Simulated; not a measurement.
# Charge state 0 of V_Th in ThSiO4 (I4_1/amd), part 2 of 2

Aim: the structure, spin and electronic states of V_Th in ThSiO4 (I4_1/amd) with charge 0. The model is a cell of 96 host atoms with 1 Th taken out.

Plane-wave PAW DFT, PBEsol; relaxation and single points of a defect supercell.

So far: Set-up; Relaxation, PBEsol.

## 3. Levels and charges at this geometry

Level of this step: plane-wave PAW DFT, PBEsol; single point of a supercell; PAW set soft_1.

The energy is taken again at one point at (¼, ¼, ¼), on the same structure. This run also reports how far each state near the gap is spread.

The sampling is now one point at (¼, ¼, ¼).

q0.semi/input.yaml reads:

```yaml
crystal:
  checkpoint: "../q0.relax_smeared.run"
  host: checkpoint
basis:
  ecutwfc: 420
  xc_grid: 2
hamiltonian:
  xc: pbesol
  pseudopotentials: { kind: paw, paw: { folder: soft_1 }, xc_functional: pbe }
kpoints:
  mp_grid: { grid: [1, 1, 1], shift: [0.25, 0.25, 0.25] }
scf:
  occupations: { method: fermi_dirac, width: 0.01 }
  max_iter: 60
output:
  forces: true
  charged_corrections:
    epsilon: [3.7, 3.7, 3.93]
    static_epsilon: [13.49, 13.49, 12.0]
    defect_position: [0.75, 0.75, 0.5]
  eigenvalues: true
  eigenstates: { localisation: true }
  populations: true
checkpoint:
  read: "../q0.relax_smeared.run"
  write: "../q0.semi.run"
  compress: false
  write_wavefunctions: false
  write_every: 100000
```

Run with:

```
$ dft run input.yaml --threads 4 --pin off --max-ram 17899MiB --backend cpu --events-out ev --progress --plain --runs-dir out
```

Numbers of over 12 decimals in the logs are rounded to 6 here.

The log of the run:

```text
[...]
crystal.checkpoint: the structure is that of <dir>, a `relax` run, at its step 6: its result, under pbesol at a charge of 0 e; 95 atoms read, 0 with a starting moment; crystal.structure_sha256 for this input is
Th: projections on atomic orbitals take those of the free atom [Xe 4f14 5d10] 5f0 6s2 6p6 6d2 7s2, of charge +0.00 (hamiltonian.pseudopotentials.projection_atoms); [...]
[...]
Crystal: 95 atoms, lattice volume = 1281.617 Å³
Basis set: ecut = 420 eV, 25017 PW (Γ), exchange–correlation on 160×160×160 points (8 copies of the dense FFT grid, shifted against one another)
Bands: 409, of which v1, the nominal top of the filled ones, is band 314 counted from 1 (313 counted from 0)
Symmetry: 1 space group operations
[...]
k-points: 1
[...]
SCF iter  33: F=-241907.152514 eV  HF=-241907.152514 eV  |F-HF|=7.39e-8  |Δ(HF+E_count)|=  9.31e-10  Δρ=2.39e-6  dr2=8.40e-8  ethr=1.59e-11  ⟨swp⟩=12.0  Hψ=1602  notcnv=0
SCF 1 converged in 33 iterations: F = -241907.152514 eV  dr2 = 8.40e-8
[...]
SCF converged after 33 iterations
Free energy (F): -241907.152514 eV
[...]
Internal energy: -241907.100445 eV  (E = F + TS)
E sigma→0 (E₀):  -241907.126479 eV
Entropy (-TS):   -0.052069 eV (-0.548 meV/atom)
Fermi energy:    6.900439 eV
[...]
--- Forces (eV/Å), atoms counted from 1 ---
  atom   1  Th    -0.04626814     0.04430675    -0.00146536
  atom   2  Th    -0.00261303    -0.15784790    -0.08876699
  [... 12 atoms left out ...]
  atom  15  Si     0.00263559    -0.00291939    -0.02899516
  [... 32 atoms left out ...]
  atom  48  O     -0.00029217     0.02025226     0.24441605
  [... 7 atoms left out ...]
  atom  56  O     -0.01691190    -0.00034108    -0.24644824
  [... 22 atoms left out ...]
  atom  79  O      0.00045643    -0.09342100     0.11812558
  [... 1 atom left out ...]
  atom  81  O     -0.00023836    -0.01825109     0.24184065
  atom  82  O     -0.09168576     0.00006711    -0.11986737
  [... 3 atoms left out ...]
  atom  86  Si    -0.00084179     0.00159118     0.02693485
  [... 1 atom left out ...]
  atom  88  O      0.02088287     0.00119953    -0.24257737
  atom  89  O      0.00071564     0.09610721     0.11995099
  [... 4 atoms left out ...]
  atom  94  O      0.09085208     0.00057446    -0.11452698
  [... 1 atom left out ...]
  max |Σ_I F_I| component: 3.01e-5 eV/Å
--- Band table (eV) ---
[...]
--- Löwdin populations: 95 sites ---
  site symbol       q [e]
     0     Th     10.8172
     1     Th     10.8265
  [... 12 atoms left out ...]
    14     Si      2.4045
  [... 32 atoms left out ...]
    47      O      6.5403
  [... 7 atoms left out ...]
    55      O      6.5400
  [... 22 atoms left out ...]
    78      O      6.5530
  [... 1 atom left out ...]
    80      O      6.5399
    81      O      6.5529
  [... 3 atoms left out ...]
    85     Si      2.4045
  [... 1 atom left out ...]
    87      O      6.5401
    88      O      6.5527
  [... 4 atoms left out ...]
    93      O      6.5527
  [... 1 atom left out ...]
  spilling = 0.007415 (of n_electrons = 628.000000)
```

Elapsed: 79 s, on 4 threads of Arm Neoverse V2, shared host; peak memory 2.8 GiB.

Under PBEsol at one point at (¼, ¼, ¼) the largest force component on this structure is 0.28 eV/Å, so it isn't at rest in these settings.

From eigenstates.tsv, first k-point; energies on the run's zero. The participation number counts the atoms that a state is spread over, of 95; bands count from 0.

| spin | band | energy (eV) | occupation | participation | largest share on | share |
| --- | --- | --- | --- | --- | --- | --- |
| both | 309 | 6.857 | 1.98 | 24.8 | O94 | 0.08 |
| both | 310 | 6.864 | 1.95 | 25.8 | O79 | 0.07 |
| both | 311 | 6.876 | 1.85 | 35.4 | O48 | 0.06 |
| both | 312 | 6.880 | 1.77 | 10.9 | O48 | 0.15 |
| both | 313 | 6.898 | 1.10 | 22.1 | O56 | 0.11 |
| both | 314 | 6.899 | 1.08 | 25.7 | O88 | 0.07 |
| both | 315 | 6.918 | 0.28 | 28.8 | O79 | 0.08 |
| both | 316 | 12.239 | 0.00 | 13.8 | Th25 | 0.15 |
| both | 317 | 12.283 | 0.00 | 18.4 | Th13 | 0.16 |
| both | 318 | 12.294 | 0.00 | 23.1 | Th73 | 0.08 |
| both | 319 | 12.297 | 0.00 | 17.2 | Th13 | 0.10 |

Valence electrons by atom (Löwdin), nearest atoms first, with the excess over far atoms of the same element, which can also hold differences between inequivalent host sites (the log counts sites from 0):

| atom | distance from the centre (Å) | electrons | excess |
| --- | --- | --- | --- |
| O82 | 2.46 | 6.553 | -0.061 |
| O79 | 2.46 | 6.553 | -0.061 |
| O94 | 2.46 | 6.553 | -0.061 |
| O89 | 2.46 | 6.553 | -0.061 |
| O81 | 2.57 | 6.540 | -0.074 |
| O48 | 2.57 | 6.540 | -0.074 |
| O88 | 2.57 | 6.540 | -0.074 |
| O56 | 2.58 | 6.540 | -0.074 |

From the caveats of place-levels on the PBEsol run of this state at one point at (¼, ¼, ¼), each cut to its opening words:

- charge 0: its displacements don't fall off away from the defect: farther atoms stand 0.017 Å off the host's places

## 4. Summary of results

| Property | Result |
| --- | --- |
| charge | 0 |
| total moment | none, the run has no spin polarisation |
| energy over the lowest state of this charge, uncorrected | 0.36 eV |
| energy gained in the first finished relaxation of this state as set up | 3.03 eV, from the randomly displaced start |
| largest displacement from the ideal sites | 0.14 Å |
| atoms nearest to the centre | O 2.46, O 2.46, O 2.46, O 2.46, O 2.57, O 2.57, O 2.57, O 2.58 Å |
| states at the filling edge | filled in part |

**Reading.** At charge 0 the cell relaxes by 3.03 eV from its start (a figure that depends in part on that start) in its first finished relaxation; after the last one (PBEsol) atoms stand up to 0.14 Å from the ideal sites. place-levels (PBEsol) holds charge 0 at 4 μB (lowest), 2 μB (0.02 eV over the lowest) and 0 μB (0.36 eV over the lowest), and puts (0/−1) at 0.16 eV above the valence top, with a gap of 4.99 eV. Another run of this charge, with another spin or start, lies 0.36 eV lower under PBEsol at one point at (¼, ¼, ¼), so this is not the ground state. The energy fell by 3.032 eV from the randomly displaced start; against the sites as typed, Th74 ends farthest off, by 0.14 Å, once the mean shift is taken out. Under PBEsol at one point at (¼, ¼, ¼), some levels at the filling edge are filled in part, under a smearing of 0.01 eV. Fixed occupations did not converge here, and a width of 0.01 eV did. What this leaves open: one k-point off the zone centre stands for the whole zone; PBEsol makes the gap too small and tends to spread out bound carriers; spin–orbit coupling, which can matter with heavy atoms, is left out; force components of up to 0.28 eV/Å remain in a run at the final settings.

[Logs are printed without paths, hosts, clocks, repeated set-up lines and the standing remarks that a program may print on its own settings, such as how far it seeks lower states.]

[Hosts, paths, dates, database ids (printed as entryN), source tags and the programs' standing remarks are cut or masked in the printed files.]

[A defect's name tells the site on which it was built; relaxed atoms can leave that site.]

[For some hosts the program warned that the k-mesh of the response run may be too coarse for force constants and the static dielectric constant; such warnings are not shown here.]
